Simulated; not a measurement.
# Charge state +1 of Sb_Li in LiTaF6 (R-3), part 2 of 2

Aim: the structure, spin and electronic states of Sb_Li in LiTaF6 (R-3) with charge +1. The model is a cell of 64 host atoms with 1 Li taken out and 1 Sb put in.

Plane-wave PAW DFT, LDA; relaxation and single points of a defect supercell at fixed charge in a uniform background.

So far: Starting point; Relaxation, LDA.

**3. Single point**

Level of this step: plane-wave PAW DFT, LDA; single point of a charged defect supercell on the structure relaxed with LDA.

This run also reports how far each state near the gap is spread, and the spin density at the nuclei.

Input file qp1_M1.point/input.yaml:

```yaml
crystal:
  checkpoint: "../qp1_M1.relax.run"
  host: checkpoint
total_charge: 1
basis:
  ecutwfc: 420
  xc_grid: 2
hamiltonian:
  xc: lda
kpoints:
  mp_grid: { grid: [1, 1, 1], shift: [0.25, 0.25, 0.25] }
magnetization:
  spin_polarized: true
  initial_magnetization: 1
  spin_locking: { lock_magnetization: hard }
scf:
  occupations: { method: fermi_dirac, width: 0.01 }
  max_iter: 60
output:
  forces: true
  eigenvalues: true
  charged_corrections:
    epsilon: 2.33
    static_epsilon: [6.24, 6.24, 6.42]
    defect_position: [0.25, 0.75, 0.75]
  eigenstates: { localisation: true }
  populations: true
  efg: {}
checkpoint:
  write: "../qp1_M1.point.run"
  compress: false
  write_wavefunctions: false
  write_every: 100000
```

Run with:

```console
$ dft run input.yaml --threads 4 --pin off --max-ram 6594MiB --backend cpu --events-out ev --progress --plain --runs-dir out
```

Numbers of over 12 decimals in the logs are rounded to 6 here.

What it wrote:

```text
[...]
crystal.checkpoint: the structure is that of <dir>, a `relax` run, at its step 10: its result, under lda at a charge of 1 e; 64 atoms read, 1 with a starting moment; this run starts in the magnetic order that was found there; [...]
Sb, Ta: output.efg is read without spin–orbit coupling, which moves field gradients at and beside such atoms by some per cent and up to a factor of two; PAW files take it under magnetization.noncollinear and magnetization.spin_orbit
[...]
Crystal: 64 atoms, lattice volume = 779.824 Å³
Basis set: ecut = 420 eV, 15251 PW (Γ), exchange–correlation on 144×144×144 points (8 copies of the dense FFT grid, shifted against one another)
Bands: 302, of which v1, the nominal top of the filled ones, is band 238 counted from 1 (237 counted from 0)
Symmetry: 1 space group operations
[...]
k-points: 1
[...]
Starting moments: Σ|m| = 1 μB on 1 of 64 sites
[...]
SCF iter   1: F=—  HF=-123399.622143 eV  |F-HF|=—  |Δ(HF+E_count)|=         —  Δρ=4.11e-2 (↑4.11e-2 ↓4.08e-2)  dr2=6.72e1  dr2_m=4.85e-2  M=1.000 μB ∫|m|=1.025 μB  β_m=0.30  ethr=3.10e-3  ⟨swp⟩=6.0  Hψ=2386  notcnv=0  defer=16
[...]
SCF iter  13: F=-123380.882011 eV  HF=-123380.882011 eV  |F-HF|=3.78e-9  |Δ(HF+E_count)|=  3.49e-10  Δρ=5.58e-7 (↑5.58e-7 ↓4.38e-7)  dr2=8.20e-9  dr2_m=3.24e-10  M=1.000 μB ∫|m|=1.038 μB  ethr=1.68e-11  ⟨swp⟩=10.5  Hψ=3274  notcnv=0
SCF 1 converged in 13 iterations: F = -123380.882011 eV  dr2 = 8.20e-9
[...]
SCF converged after 13 iterations
[...]
Magnetization: 1.0000 μB (238.0000 up, 237.0000 down)
Absolute magnetization: 1.0430 μB (∫|ρ↑−ρ↓|, with the PAW one-centre terms)
[...]
Per-site moments (μB) at R_I (Å): [(4.7263694934204896e-6, 0.797029), (0.018043, 0.773583), (-0.000325997, 0.781145), [... 61 left out ...]
Free energy (F): -123380.882011 eV
[...]
Internal energy: -123380.882011 eV  (E = F + TS)
E sigma→0 (E₀):  -123380.882011 eV
Fermi energy:    7.174039 (↑ 7.241585, ↓ 4.935096) eV
[...]
--- Forces (eV/Å), atoms counted from 1 ---
  atom   1  Li     0.00118388    -0.00072113    -0.00093142
  atom   2  Ta    -0.00082603     0.01097262    -0.00546448
  atom   3  F      0.00049457     0.00093907     0.00230264
  [... 21 atoms left out ...]
  atom  25  Sb    -0.00449730     0.01000438    -0.00253919
  [... 1 atom left out ...]
  atom  27  F      0.00493479    -0.00382081     0.00506876
  atom  28  F     -0.00042846    -0.00379210     0.00226090
  atom  29  F     -0.00278093     0.00177522     0.00362625
  atom  30  F     -0.00039102    -0.00437953     0.00228093
  atom  31  F      0.00143172    -0.00108588     0.00056270
  atom  32  F     -0.00321083     0.00765836     0.00817158
  [... 11 atoms left out ...]
  atom  44  F     -0.00128522     0.00032778     0.00210202
  [... 2 atoms left out ...]
  atom  47  F     -0.00132999     0.00090851    -0.00103054
  [... 17 atoms left out ...]
  max |Σ_I F_I| component: 7.32e-7 eV/Å
--- PAW observables at the nuclei: V_zz in 10²¹ V/m², potentials from the cell's mean, atoms counted from 1 ---
  [... 4 lines on atoms farther from the defect left out ...]
  atom   3  F  V_zz =    +4.512329   η = 0.2979   by run symmetry: allowed
            electrostatic potential = -736.246764 V   contact ρ = 3085.411360 e/Å³   contact ρ_s (e/Å³): all electrons +0.006049, valence +0.005576
  [... 42 lines on atoms farther from the defect left out ...]
  atom  25  Sb V_zz =   -77.656111   η = 0.0186   by run symmetry: allowed
[...]
atom  27  F  V_zz =    +7.480406   η = 0.4040   by run symmetry: allowed
[...]
atom  28  F  V_zz =    +7.308817   η = 0.4230   by run symmetry: allowed
[...]
atom  29  F  V_zz =    +6.854741   η = 0.4356   by run symmetry: allowed
[...]
atom  30  F  V_zz =    +7.360132   η = 0.4218   by run symmetry: allowed
[...]
atom  31  F  V_zz =    +7.376946   η = 0.4208   by run symmetry: allowed
[...]
atom  32  F  V_zz =    +6.845518   η = 0.4392   by run symmetry: allowed
[...]
atom  44  F  V_zz =    +4.480582   η = 0.2749   by run symmetry: allowed
[...]
atom  47  F  V_zz =    +4.491294   η = 0.2984   by run symmetry: allowed
[...]
--- Charged-cell corrections in eV (Makov–Payne, q = +1.000 e, ε = 2.330 of the electrons, [6.240, 6.240, 6.420] with the ions) ---
[...]
E_corr1          = +0.968640  (monopole, q²α_M/2εL)
  F Makov-Payne    = n/a  (the rows are of the electrons' constant alone; dft place-levels tells what screens the charge)
[...]
--- Band table (eV) ---
[...]
--- Löwdin populations: 64 sites ---
  site symbol       q [e]    m [muB]
     0     Li      2.2731    -0.0000
     1     Ta     10.9676     0.0380
     2      F      7.4183    -0.0003
  [... 21 atoms left out ...]
    24     Sb     13.7050     0.6708
  [... 1 atom left out ...]
    26      F      7.4026     0.0078
    27      F      7.4011     0.0081
    28      F      7.4003     0.0128
    29      F      7.4024     0.0077
    30      F      7.4011     0.0078
    31      F      7.3997     0.0125
  [... 11 atoms left out ...]
    43      F      7.4153    -0.0003
  [... 2 atoms left out ...]
    46      F      7.4156    -0.0003
  [... 17 atoms left out ...]
  spilling = 0.003859 (of n_electrons = 475.000000)
```

Run time: 34 s. Hardware: 4 threads of Intel Xeon Platinum 8488C (Sapphire Rapids), shared host; peak memory 2.6 GiB; 2.1 min of CPU time.

The column dr2 measures how far the density is from self-consistency, as an energy; F and HF (Harris–Foulkes) agree once it is small.

From eigenstates.tsv, first k-point; energies on the run's zero. The participation number counts the atoms that a state is spread over, of 64; bands count from 0.

| spin | band | energy (eV) | occupation | participation | largest share on | share |
| --- | --- | --- | --- | --- | --- | --- |
| down | 231 | 1.131 | 1.00 | 20.8 | F54 | 0.08 |
| down | 232 | 1.159 | 1.00 | 24.9 | F11 | 0.07 |
| down | 233 | 1.171 | 1.00 | 24.0 | F12 | 0.08 |
| down | 234 | 1.225 | 1.00 | 27.6 | F60 | 0.05 |
| down | 235 | 1.241 | 1.00 | 25.0 | F15 | 0.08 |
| down | 236 | 2.483 | 1.00 | 7.0 | Sb25 | 0.29 |
| down | 237 | 7.388 | 0.00 | 11.0 | Sb25 | 0.25 |
| down | 238 | 7.573 | 0.00 | 11.4 | Ta10 | 0.19 |
| down | 239 | 7.586 | 0.00 | 11.2 | Ta58 | 0.20 |
| down | 240 | 7.665 | 0.00 | 11.2 | Ta10 | 0.21 |
| down | 241 | 7.669 | 0.00 | 14.5 | Ta10 | 0.14 |
| up | 232 | 1.158 | 1.00 | 24.8 | F11 | 0.07 |
| up | 233 | 1.171 | 1.00 | 24.0 | F12 | 0.08 |
| up | 234 | 1.224 | 1.00 | 27.5 | F60 | 0.05 |
| up | 235 | 1.240 | 1.00 | 25.0 | F15 | 0.08 |
| up | 236 | 2.325 | 1.00 | 7.5 | Sb25 | 0.27 |
| up | 237 | 6.961 | 1.00 | 5.4 | Sb25 | 0.41 |
| up | 238 | 7.524 | 0.00 | 13.5 | Ta10 | 0.16 |
| up | 239 | 7.540 | 0.00 | 12.7 | Ta58 | 0.17 |
| up | 240 | 7.628 | 0.00 | 9.8 | Ta10 | 0.25 |
| up | 241 | 7.635 | 0.00 | 11.6 | Ta58 | 0.21 |
| up | 242 | 7.641 | 0.00 | 12.1 | Ta50 | 0.19 |

Under LDA at one point at (¼, ¼, ¼), the highest filled state is spin up, spread over 5 of 64 atoms, and the lowest empty one, 0.43 eV above it, is spin down, spread over 11 of 64 atoms.

Löwdin populations of the atoms near the centre, and their excess over far atoms of the same element, which can also hold differences between inequivalent host sites (the log counts sites from 0):

| atom | distance from the centre (Å) | electrons | excess |
| --- | --- | --- | --- |
| Sb25 | 0.01 | 13.705 | - |
| F31 | 2.25 | 7.401 | -0.016 |
| F27 | 2.25 | 7.403 | -0.014 |
| F30 | 2.25 | 7.402 | -0.014 |
| F28 | 2.25 | 7.401 | -0.016 |
| F29 | 2.28 | 7.400 | -0.016 |
| F32 | 2.31 | 7.400 | -0.017 |
| F3 | 3.60 | 7.418 | 0.002 |

The largest moments in the atoms' spheres: Sb25 0.15, Ta2 0.02, Ta58 0.02, Ta42 0.02, Ta18 0.02, Ta50 0.02 μB.

Contact couplings A = (2/3) μ0 ge μB gN μN ρs / (2S h), for each element's most abundant magnetic isotope:

| atom | isotope | distance from the centre (Å) | contact spin density (e/Å³) | A (MHz) |
| --- | --- | --- | --- | --- |
| F29 | 19F | 2.28 | 0.545 | 339.7 |
| F32 | 19F | 2.31 | 0.525 | 327.3 |
| F28 | 19F | 2.25 | 0.369 | 230.2 |
| F31 | 19F | 2.25 | 0.352 | 219.5 |
| Sb25 | 121Sb | 0.01 | -1.33 | -212.2 |
| F27 | 19F | 2.25 | 0.318 | 198.3 |
| F30 | 19F | 2.25 | 0.302 | 188.6 |
| F12 | 19F | 3.69 | 0.0290 | 18.1 |
| F15 | 19F | 3.69 | 0.0263 | 16.4 |
| F61 | 19F | 3.69 | 0.0256 | 15.9 |

From the caveats of place-levels on the LDA run of this state at one point at (¼, ¼, ¼), each cut to its opening words:

- charge +1 (1 μB): how wide its charge is, is not read beside other atoms or cores, and a band state would take no correction
- charge +1 (1 μB): its alignment with the host at atomic sites is doubtful: the mean over the far sites moves by -0.3060 eV from their farther parts to their nearer, more than [...]
- charge +1 (1 μB): it set out from the moments of a save, which an earlier run chose

**4. What came out**

| Property | Result |
| --- | --- |
| charge | +1 |
| total moment | 1.00 μB, locked in the input |
| energy gained in the first finished relaxation of this state as set up | 6.12 eV, from the randomly displaced start |
| largest displacement from the ideal sites | 0.48 Å |
| neighbours of Sb25 | F 2.25, F 2.25, F 2.25, F 2.25, F 2.29, F 2.30 Å |
| move of Sb25 off its site | 0.01 Å |
| highest filled state at the first k-point | spin up, spread over 5 of 64 atoms |
| lowest empty state at the first k-point | 0.43 eV above it, spin down, spread over 11 of 64 atoms |
| largest contact hyperfine coupling | 340 MHz (19F, F29) |

At charge +1 the cell relaxes by 6.12 eV from its start (a figure that depends in part on that start) in its first finished relaxation; after the last one (LDA) atoms stand up to 0.48 Å from the ideal sites; at the first k-point the highest filled state is spread over 5 of 64 atoms and the lowest empty one lies 0.43 eV above it. place-levels (LDA) holds charge +1 at 1 μB, and puts (+2/+1) at 5.34 eV (no change of the lowest state) and (+1/0) at 4.55 eV (no change of the lowest state) above the valence top, with a gap of 6.55 eV. The energy fell by 6.124 eV from the randomly displaced start; against the sites as typed, F32 ends farthest off, by 0.48 Å, once the mean shift is taken out. Limits: one k-point off the zone centre stands for the whole zone; LDA makes the gap too small and tends to spread out bound carriers; spin–orbit coupling, which can matter with heavy atoms, is left out.

[Logs are printed without paths, hosts, clocks, repeated set-up lines and the standing remarks that a program may print on its own settings, such as how far it seeks lower states.]

[Hosts, paths, dates, database ids (printed as entryN), source tags and the programs' standing remarks are cut or masked in the printed files.]

[A defect's name tells the site on which it was built; relaxed atoms can leave that site.]

[For some hosts the program warned that the k-mesh of the response run may be too coarse for force constants and the static dielectric constant; such warnings are not shown here.]
